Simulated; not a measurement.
# Sn_i (4-fold void) (+4) in a 72-atom cell of SnO2 (P4_2/mnm)

One charge state (+4) of a self-interstitial in SnO2 (P4_2/mnm), run in a cell of 72 host atoms with 1 Sn put in.

Method: plane-wave PAW DFT, PBEsol; relaxation and single points of a defect supercell at fixed charge in a uniform background.

## Step 1: Starting point

The cell holds 73 atoms: 25 Sn and 48 O. Its edges and angles: a = 9.537 Å, b = 9.538 Å, c = 9.634 Å, α = 90.0°, β = 90.0°, γ = 90.0°. It derives from SnO2 (space group P4_2/mnm). Nearest the centre at fractional (0.250, 0.000, 0.727): Sn73 at 0.00 Å, O15 at 1.82 Å, O36 at 1.82 Å, O35 at 2.01 Å, O16 at 2.01 Å, Sn14 at 2.45 Å, Sn50 at 2.45 Å, Sn31 at 2.60 Å. The cell carries charge +4.

As a file:

```xyz
73
Lattice="9.5366 0.0000 0.0000 0.0000 9.5379 0.0000 0.0000 0.0000 9.6341" Properties=species:S:1:pos:R:3 pbc="T T T"
Sn    2.3841    2.3845    1.6057
Sn    0.0000    0.0000    0.0000
O     1.4603    1.4609    0.0000
O     3.8444    0.9235    1.6057
O     0.9239    3.8454    1.6057
O     3.3080    3.3080    0.0000
Sn    2.3841    2.3845    4.8171
Sn    0.0000    0.0000    3.2114
O     1.4603    1.4609    3.2114
O     3.8444    0.9235    4.8171
O     0.9239    3.8454    4.8171
O     3.3080    3.3080    3.2114
Sn    2.3841    2.3845    8.0284
Sn    0.0000    0.0000    6.4228
O     1.4603    1.4609    6.4228
O     3.8444    0.9235    8.0284
O     0.9239    3.8454    8.0284
O     3.3080    3.3080    6.4228
Sn    2.3841    7.1534    1.6057
Sn    0.0000    4.7689    0.0000
O     1.4603    6.2299    0.0000
O     3.8444    5.6925    1.6057
O     0.9239    8.6143    1.6057
O     3.3080    8.0770    0.0000
Sn    2.3841    7.1534    4.8171
Sn    0.0000    4.7689    3.2114
O     1.4603    6.2299    3.2114
O     3.8444    5.6925    4.8171
O     0.9239    8.6143    4.8171
O     3.3080    8.0770    3.2114
Sn    2.3841    7.1534    8.0284
Sn    0.0000    4.7689    6.4228
O     1.4603    6.2299    6.4228
O     3.8444    5.6925    8.0284
O     0.9239    8.6143    8.0284
O     3.3080    8.0770    6.4228
Sn    7.1524    2.3845    1.6057
Sn    4.7683    0.0000    0.0000
O     6.2286    1.4609    0.0000
O     8.6127    0.9235    1.6057
O     5.6921    3.8454    1.6057
O     8.0763    3.3080    0.0000
Sn    7.1524    2.3845    4.8171
Sn    4.7683    0.0000    3.2114
O     6.2286    1.4609    3.2114
O     8.6127    0.9235    4.8171
O     5.6921    3.8454    4.8171
O     8.0763    3.3080    3.2114
Sn    7.1524    2.3845    8.0284
Sn    4.7683    0.0000    6.4228
O     6.2286    1.4609    6.4228
O     8.6127    0.9235    8.0284
O     5.6921    3.8454    8.0284
O     8.0763    3.3080    6.4228
Sn    7.1524    7.1534    1.6057
Sn    4.7683    4.7689    0.0000
O     6.2286    6.2299    0.0000
O     8.6127    5.6925    1.6057
O     5.6921    8.6143    1.6057
O     8.0763    8.0770    0.0000
Sn    7.1524    7.1534    4.8171
Sn    4.7683    4.7689    3.2114
O     6.2286    6.2299    3.2114
O     8.6127    5.6925    4.8171
O     5.6921    8.6143    4.8171
O     8.0763    8.0770    3.2114
Sn    7.1524    7.1534    8.0284
Sn    4.7683    4.7689    6.4228
O     6.2286    6.2299    6.4228
O     8.6127    5.6925    8.0284
O     5.6921    8.6143    8.0284
O     8.0763    8.0770    6.4228
Sn    2.3841    0.0000    7.0045
```

Known beforehand: the electronic dielectric constant, (4.60, 4.60, 4.91), and the static one, (13.48, 13.48, 10.41), from a response run on this crystal (DFPT, PBEsol) at that run's own cell.

The cell's shortest repeat is 9.5 Å.

## Step 2: Relaxing the atoms, PBEsol

Each atom starts 0.05 Å or so off its site in a random direction: a symmetric start keeps its symmetry, and would miss off-centre moves and Jahn–Teller distortions. Forces are taken at one point at (¼, ¼, ¼). The cell holds 4 electrons fewer than the neutral one, with a uniform background that keeps it neutral on the whole.

qp4.relax/input.yaml reads:

```yaml
crystal:
  lattice:
    - [4.76829321, 0.0, 0.0]
    - [0.0, 4.76893569, 0.0]
    - [0.0, 0.0, 3.21137958]
  atoms:
    - { symbol: Sn, position: [0.5, 0.5, 0.5] }
    - { symbol: Sn, position: [0.0, 0.0, 0.0] }
    - { symbol: O, position: [0.3062512, 0.30634092, 0.0] }
    - { symbol: O, position: [0.8062512, 0.19365908, 0.5] }
    - { symbol: O, position: [0.1937488, 0.80634092, 0.5] }
    - { symbol: O, position: [0.6937488, 0.69365908, 0.0] }
  supercell: [2, 2, 3]
  defects: [{ interstitial: { symbol: Sn, position: [0.25, 0.0, 0.727055] } }]
total_charge: 4
basis:
  ecutwfc: 420
  xc_grid: 2
hamiltonian:
  xc: pbesol
  pseudopotentials: { kind: paw, paw: { folder: soft_1 }, xc_functional: pbe }
kpoints:
  mp_grid: { grid: [1, 1, 1], shift: [0.25, 0.25, 0.25] }
scf:
  occupations: { method: fixed }
  max_iter: 60
output:
  forces: true
  charged_corrections: { epsilon: [4.6, 4.6, 4.91], static_epsilon: [13.48, 13.48, 10.41] }
relax:
  f_tol: 0.02
  max_steps: 80
  random_displacement: { amplitude: 0.05, seed: 3765 }
checkpoint:
  write: "../qp4.relax.run"
  compress: false
  write_wavefunctions: true
  write_every: 100000
```

Launch:

```console
dft run input.yaml --threads 4 --pin off --max-ram 15073MiB --backend cpu --events-out ev --progress --plain --runs-dir out
```

Numbers of over 12 decimals in the logs are rounded to 6 here.

What it wrote:

```text
[... repeated set-up lines and file paths are left out, and long positions are rounded to six places ...]
Engine: dft, aarch64-unknown-linux-gnu
Pseudopotentials: kind: paw
Pseudopotential: Sn, paw, valence charge 14, recommended cutoff 420 eV (normal), soft_1/Sn.paw
Pseudopotential: O, paw, valence charge 6, recommended cutoff 420 eV (normal), soft_1/O.paw
Functional definition: PBEsol
  exchange = pbesol_x
  correlation = pbesol_c
Crystal: 73 atoms, lattice volume = 876.309 Å³
Basis set: ecut = 420 eV, 17113 PW (Γ), exchange–correlation on 128×128×144 points (8 copies of the dense FFT grid, shifted against one another)
Bands: 390, of which v1, the nominal top of the filled ones, is band 317 counted from 1 (316 counted from 0)
Symmetry: 1 space group operations
k-points: 1
Non-local potential: Sn, projectors of the file, l = 0: 2, l = 1: 2, l = 2: 2, l = 3: 1
Non-local potential: O, projectors of the file, l = 0: 2, l = 1: 2, l = 2: 1
PAW form: soft (Blöchl's): semilocal exchange-correlation on the pseudo side does not see the compensation charge
PAW frozen core: Sn, regenerated for the run's functional, and the local potential with it (the file was generated under x = pbe(κ = 0.804, μ = 0.219515), c = pbe(β = 0.066725))
PAW frozen core: O, regenerated for the run's functional, and the local potential with it (the file was generated under x = pbe(κ = 0.804, μ = 0.219515), c = pbe(β = 0.066725))
PAW one-centre angular grid: Sn, 590 points (default); XC on 64 Gauss nodes
PAW one-centre angular grid: O, 110 points (default); XC on 64 Gauss nodes
Initial density: superposition of atomic densities (chi_scale 0.1, normalization cell, long waves kept (reshape's long-wave potential 0.47 eV rms))
Initial wavefunctions: pseudopotential atomic-orbital guess
Functional: x = pbesol(κ = 0.804, μ = 0.123457), c = pbesol(β = 0.046)
SCF iter   1: F=—  HF=-175709.770678 eV  |F-HF|=—  |Δ(HF+E_count)|=         —  Δρ=7.79e-2  dr2=4.08e1  ethr=3.10e-3  ⟨swp⟩=5.0  Hψ=1277  notcnv=0  defer=71
preconditioner: auto → Resta (q_TF=auto, 2.585 Å⁻¹)  ε∞=3.5  [insulator: Δε(μ)=0.411 eV  Ē_g=19.953 eV  n_scr=250 (ndim 8)  ℏωp=31.6 eV  f_vac=0.000  ε∞_Penn≈3.5]
SCF iter   2: F=—  HF=-175699.962151 eV  |F-HF|=—  |Δ(HF+E_count)|=    9.81e0  Δρ=4.14e-2  dr2=1.55e1  ethr=3.10e-3  ⟨swp⟩=2.0  Hψ=740  notcnv=0  defer=69
SCF iter   3: F=—  HF=-175700.145550 eV  |F-HF|=—  |Δ(HF+E_count)|=   1.83e-1  Δρ=2.98e-2  dr2=1.02e1  ethr=2.45e-3  ⟨swp⟩=3.0  Hψ=1067  notcnv=0  defer=71
SCF iter   4: F=—  HF=-175698.390722 eV  |F-HF|=—  |Δ(HF+E_count)|=    1.75e0  Δρ=1.14e-2  dr2=2.49e0  ethr=1.61e-3  ⟨swp⟩=3.0  Hψ=470  notcnv=0  defer=70
SCF iter   5: F=—  HF=-175697.982239 eV  |F-HF|=—  |Δ(HF+E_count)|=   4.08e-1  Δρ=5.95e-3  dr2=5.36e-1  ethr=3.93e-4  ⟨swp⟩=3.0  Hψ=426  notcnv=0  defer=71
SCF iter   6: F=—  HF=-175697.898269 eV  |F-HF|=—  |Δ(HF+E_count)|=   8.40e-2  Δρ=2.15e-3  dr2=3.43e-2  ethr=8.45e-5  ⟨swp⟩=3.0  Hψ=474  notcnv=0  defer=71
SCF iter   7: F=—  HF=-175697.894690 eV  |F-HF|=—  |Δ(HF+E_count)|=   3.58e-3  Δρ=1.02e-3  dr2=6.90e-3  ethr=5.41e-6  ⟨swp⟩=2.0  Hψ=574  notcnv=0  defer=71
SCF iter   8: F=—  HF=-175697.895255 eV  |F-HF|=—  |Δ(HF+E_count)|=   5.66e-4  Δρ=3.66e-4  dr2=1.12e-3  ethr=1.09e-6  ⟨swp⟩=2.0  Hψ=512  notcnv=0  defer=71
SCF iter   9: F=—  HF=-175697.895261 eV  |F-HF|=—  |Δ(HF+E_count)|=   5.52e-6  Δρ=1.96e-4  dr2=3.25e-4  ethr=1.76e-7  ⟨swp⟩=2.0  Hψ=493  notcnv=0  defer=71
SCF iter  10: F=—  HF=-175697.895251 eV  |F-HF|=—  |Δ(HF+E_count)|=   1.01e-5  Δρ=7.05e-5  dr2=3.83e-5  ethr=5.12e-8  ⟨swp⟩=2.0  Hψ=472  notcnv=0  defer=71
SCF iter  11: F=—  HF=-175697.895263 eV  |F-HF|=—  |Δ(HF+E_count)|=   1.23e-5  Δρ=4.66e-5  dr2=1.77e-5  ethr=1.58e-9  ⟨swp⟩=4.0  Hψ=1172  notcnv=0
SCF iter  12: F=-175697.895263 eV  HF=-175697.895264 eV  |F-HF|=7.76e-7  |Δ(HF+E_count)|=   6.87e-7  Δρ=1.21e-5  dr2=2.06e-6  ethr=1.58e-9  ⟨swp⟩=4.0  Hψ=1170  notcnv=0
SCF 1 converged in 12 iterations: F = -175697.895263 eV  dr2 = 2.06e-6
  greatest PAW one-centre occupation: 0.997 electrons in one spin orbital (limit 2), on the Sn atom at site 30 (counted from 0), in its partial waves of l = 2
relax step   1: F+E_penalty+E_count = -175697.89526298 eV  Δ(F+E_penalty+E_count) = +0.000e0 eV  max|allowed force component| = 1.405e1 eV/Å  Δτ_max = 0.0000 Å  (12 SCF iters, dr2 threshold 1.00e-5 eV, accepted)
[... the SCF cycles and remarks between the steps are left out from here to the last step ...]
relax step   2: F+E_penalty+E_count = -175706.01388114 eV  Δ(F+E_penalty+E_count) = -8.119e0 eV  max|allowed force component| = 5.971e0 eV/Å  Δτ_max = 0.1948 Å  (7 SCF iters, dr2 threshold 1.00e-4 eV, accepted)
relax step   3: F+E_penalty+E_count = -175709.31521304 eV  Δ(F+E_penalty+E_count) = -3.301e0 eV  max|allowed force component| = 9.355e-1 eV/Å  Δτ_max = 0.1949 Å  (7 SCF iters, dr2 threshold 1.00e-4 eV, accepted)
relax step   4: F+E_penalty+E_count = -175710.10895278 eV  Δ(F+E_penalty+E_count) = -7.937e-1 eV  max|allowed force component| = 1.115e0 eV/Å  Δτ_max = 0.2000 Å  (7 SCF iters, dr2 threshold 5.47e-5 eV, accepted)
relax step   5: F+E_penalty+E_count = -175710.47336350 eV  Δ(F+E_penalty+E_count) = -3.644e-1 eV  max|allowed force component| = 7.855e-1 eV/Å  Δτ_max = 0.2000 Å  (6 SCF iters, dr2 threshold 7.77e-5 eV, accepted)
relax step   6: F+E_penalty+E_count = -175710.61266572 eV  Δ(F+E_penalty+E_count) = -1.393e-1 eV  max|allowed force component| = 2.140e-2 eV/Å  Δτ_max = 0.1832 Å  (6 SCF iters, dr2 threshold 1.00e-4 eV, accepted)
relax step   7: F+E_penalty+E_count = -175710.61270936 eV  Δ(F+E_penalty+E_count) = -4.364e-5 eV  max|allowed force component| = 2.109e-2 eV/Å  Δτ_max = 0.0000 Å  (5 SCF iters, accepted)
SCF iter   1: F=—  HF=-175710.613304 eV  |F-HF|=—  |Δ(HF+E_count)|=         —  Δρ=9.35e-4  dr2=2.52e-3  ethr=8.77e-6  ⟨swp⟩=5.0  Hψ=748  notcnv=0  defer=71
SCF iter   2: F=—  HF=-175710.612929 eV  |F-HF|=—  |Δ(HF+E_count)|=   3.74e-4  Δρ=4.74e-4  dr2=7.21e-4  ethr=3.98e-7  ⟨swp⟩=2.0  Hψ=443  notcnv=0  defer=71
SCF iter   3: F=—  HF=-175710.612857 eV  |F-HF|=—  |Δ(HF+E_count)|=   7.18e-5  Δρ=1.05e-4  dr2=8.04e-5  ethr=1.14e-7  ⟨swp⟩=2.0  Hψ=638  notcnv=0  defer=69
SCF iter   4: F=—  HF=-175710.613881 eV  |F-HF|=—  |Δ(HF+E_count)|=   1.02e-3  Δρ=6.67e-5  dr2=3.36e-5  ethr=1.27e-8  ⟨swp⟩=2.0  Hψ=638  notcnv=0  defer=69
SCF iter   5: F=—  HF=-175710.613877 eV  |F-HF|=—  |Δ(HF+E_count)|=   4.66e-6  Δρ=2.08e-5  dr2=3.30e-6  ethr=5.31e-9  ⟨swp⟩=2.0  Hψ=638  notcnv=0  defer=69
SCF iter   6: F=—  HF=-175710.613877 eV  |F-HF|=—  |Δ(HF+E_count)|=   1.97e-7  Δρ=8.59e-6  dr2=5.88e-7  ethr=5.21e-10  ⟨swp⟩=2.0  Hψ=507  notcnv=0  defer=69
SCF iter   7: F=-175710.613877 eV  HF=-175710.613877 eV  |F-HF|=7.42e-9  |Δ(HF+E_count)|=   4.01e-8  Δρ=3.00e-6  dr2=6.59e-8  ethr=1.58e-11  ⟨swp⟩=3.0  Hψ=1330  notcnv=0
SCF 8 converged in 7 iterations: F = -175710.613877 eV  dr2 = 6.59e-8
relax step   8: F+E_penalty+E_count = -175710.61387669 eV  Δ(F+E_penalty+E_count) = -1.167e-3 eV  max|allowed force component| = 4.007e-3 eV/Å  Δτ_max = 0.0083 Å  (7 SCF iters, accepted)
NSCF: frozen V_eff on 1 k-points
the band table was solved once a step of the walk had ended and its energy, with any forces and stress, was formed, with the checks that follow a solve (1681 applications of the Hamiltonian). They found nothing against the state; [...]
SCF converged after 7 iterations
Free energy (F): -175710.613877 eV
Harris-Foulkes:  -175710.613877 eV  (|F-HF|=7.42e-9)
Internal energy: -175710.613877 eV  (E = F + TS)
E sigma→0 (E₀):  -175710.613877 eV
Fermi energy:    9.399249 eV
--- Per-component energies (eV) ---
  E_band       = -1472.035277
  E_kinetic    = 12312.442847
  E_local      = -38812.642829  (includes V_loc(G=0)·N_el)
  E_nonlocal   = 6209.398412
  E_hartree    = 17719.674422
  E_xc         = -6454.458900
  E_vxc        = -6301.916187  (∫ρ·V_xc dr)
  E_paw        = -115045.231935  (= ΣΔE_a)
  E_vpaw       = -10318.719416  (= ΣTr[D̂ρ^β])
  E_aug_tail   = 0.046123  (compensation charges beyond the density's cutoff)
  E_ewald      = -51648.656824
  E_core_change = 8.814808  (= ΣΔE_core)
  E_smearing   = -0.000000  (= −TS)
  E_closure    = 0.000000  (closes the sum)
  E_deformation_potential = 72.096702  (in the stress; not in F)
  Σ components = -175710.613877   (vs F -175710.613877, Δ=0.00e0)
--- Forces (eV/Å), atoms counted from 1 ---
  atom   1  Sn    -0.00036131     0.00101152     0.00091920
  atom   2  Sn     0.00356150    -0.00059892    -0.00171768
  [... 10 atoms left out ...]
  atom  13  Sn     0.00020361    -0.00071274     0.00065187
  atom  14  Sn     0.00400674    -0.00170768     0.00048871
  atom  15  O     -0.00089307     0.00283447    -0.00028720
  atom  16  O      0.00183915    -0.00068055     0.00029531
  [... 12 atoms left out ...]
  atom  29  O     -0.00226961     0.00053225    -0.00130085
  [... 1 atom left out ...]
  atom  31  Sn    -0.00105065     0.00089960     0.00055174
  [... 3 atoms left out ...]
  atom  35  O     -0.00211377    -0.00007668     0.00020100
  atom  36  O      0.00184584    -0.00131763    -0.00000387
  [... 13 atoms left out ...]
  atom  50  Sn    -0.00370773     0.00124053     0.00120054
  [... 22 atoms left out ...]
  atom  73  Sn    -0.00041040    -0.00098497    -0.00115665
  max |Σ_I F_I| component: 1.09e-5 eV/Å
--- Charged-cell corrections in eV (Makov–Payne, q = +4.000 e, ε = [13.480, 13.480, 10.410]) ---
  F (periodic)     = -175710.613877  (uncorrected; the corrections below are reported, never added to it)
  E_corr1          = +2.743309  (monopole, q²α_M/2ε̄L, of the cell on which ε is isotropic)
  F Makov-Payne    = -175707.870567  (F + E_corr1; no measured alignment; for a localised charge, not one spread in a band: unchecked)
  no potential alignment in this run, which stands beside a crystal: run the host's input off dft write-host-input, and read the two finished runs by dft place-levels (neither reads a slab, a wire or a sheet, whose cell leaves a vacuum)
--- Band table (eV) ---
  k-point 0: bands = ["-12.1554", "-11.7779", "-11.6298", "-11.5808", [... 382 left out ...] "20.1220", "20.2054", "20.2463", "20.2841"]
--- Relaxed structure (8 steps of the walk, 8 accepted, 0 SCFs on fresh bases) ---
  F+E_penalty+E_count = -175710.61387669 eV   max|allowed force component| = 4.007e-3 eV/Å
  atoms:
    - { symbol: Sn, position: [0.247795, 0.248332, 0.167631] }
    - { symbol: Sn, position: [0.004051, 0.002971, 0.002271] }
    [... 10 atoms left out ...]
    - { symbol: Sn, position: [0.253066, 0.272949, 0.840539] }
    - { symbol: Sn, position: [-0.047763, 0.011368, 0.667565] }
    - { symbol: O, position: [0.135721, 0.173871, 0.667697] }
    - { symbol: O, position: [0.391630, 0.084958, 0.812944] }
    [... 12 atoms left out ...]
    - { symbol: O, position: [0.107871, 0.916118, 0.522332] }
    [... 1 atom left out ...]
    - { symbol: Sn, position: [0.246487, 0.728119, 0.840522] }
    [... 3 atoms left out ...]
    - { symbol: O, position: [0.108037, 0.916165, 0.813021] }
    - { symbol: O, position: [0.363744, 0.827156, 0.667578] }
    [... 13 atoms left out ...]
    - { symbol: Sn, position: [0.547244, -0.010340, 0.667613] }
    [... 22 atoms left out ...]
    - { symbol: Sn, position: [0.249742, 0.000522, 0.667685] }
```

The job ended after 2.3 min (4 threads of Arm Neoverse V2, shared host; peak memory 2.1 GiB).

Relaxation path:

| step | energy less that of the first step (eV) | largest force component (eV/Å) |
| --- | --- | --- |
| 1 | 0.0000 | 14.0530 |
| 2 | -8.1186 | 5.9711 |
| 3 | -11.4199 | 0.9355 |
| 4 | -12.2137 | 1.1148 |
| 5 | -12.5781 | 0.7855 |
| 6 | -12.7174 | 0.0214 |
| 7 | -12.7174 | 0.0211 |
| 8 | -12.7186 | 0.0040 |

The atoms that moved most (Å, from the sites as typed, ahead of the random displacement, the mean shift of all atoms taken out):

| atom | dx | dy | dz | length |
| --- | --- | --- | --- | --- |
| Sn73 | 0.000 | 0.000 | -0.573 | 0.573 |
| Sn50 | 0.453 | -0.104 | 0.008 | 0.465 |
| Sn14 | -0.453 | 0.103 | 0.008 | 0.465 |
| O10 | -0.109 | -0.119 | 0.213 | 0.268 |
| O29 | 0.107 | 0.119 | 0.214 | 0.267 |
| O35 | 0.109 | 0.119 | -0.197 | 0.255 |
| O16 | -0.107 | -0.118 | -0.198 | 0.254 |
| O15 | -0.163 | 0.192 | 0.009 | 0.253 |

The largest force component ends at 0.0040 eV/Å, within the tolerance of 0.02 eV/Å. The energy fell by 12.72 eV, counted from the randomly displaced start.

Neighbours of Sn73 at the end:

| atom | distance (Å) |
| --- | --- |
| O15 | 1.979 |
| O36 | 1.979 |
| O35 | 2.106 |
| O10 | 2.106 |
| O16 | 2.107 |
| O29 | 2.107 |
| Sn50 | 2.839 |
| Sn14 | 2.839 |

(Continued in part 2 of 2.)

[Logs are printed without paths, hosts, clocks, repeated set-up lines and the standing remarks that a program may print on its own settings, such as how far it seeks lower states.]

[Hosts, paths, dates, database ids (printed as entryN), source tags and the programs' standing remarks are cut or masked in the printed files.]

[A defect's name tells the site on which it was built; relaxed atoms can leave that site.]

[For some hosts the program warned that the k-mesh of the response run may be too coarse for force constants and the static dielectric constant; such warnings are not shown here.]
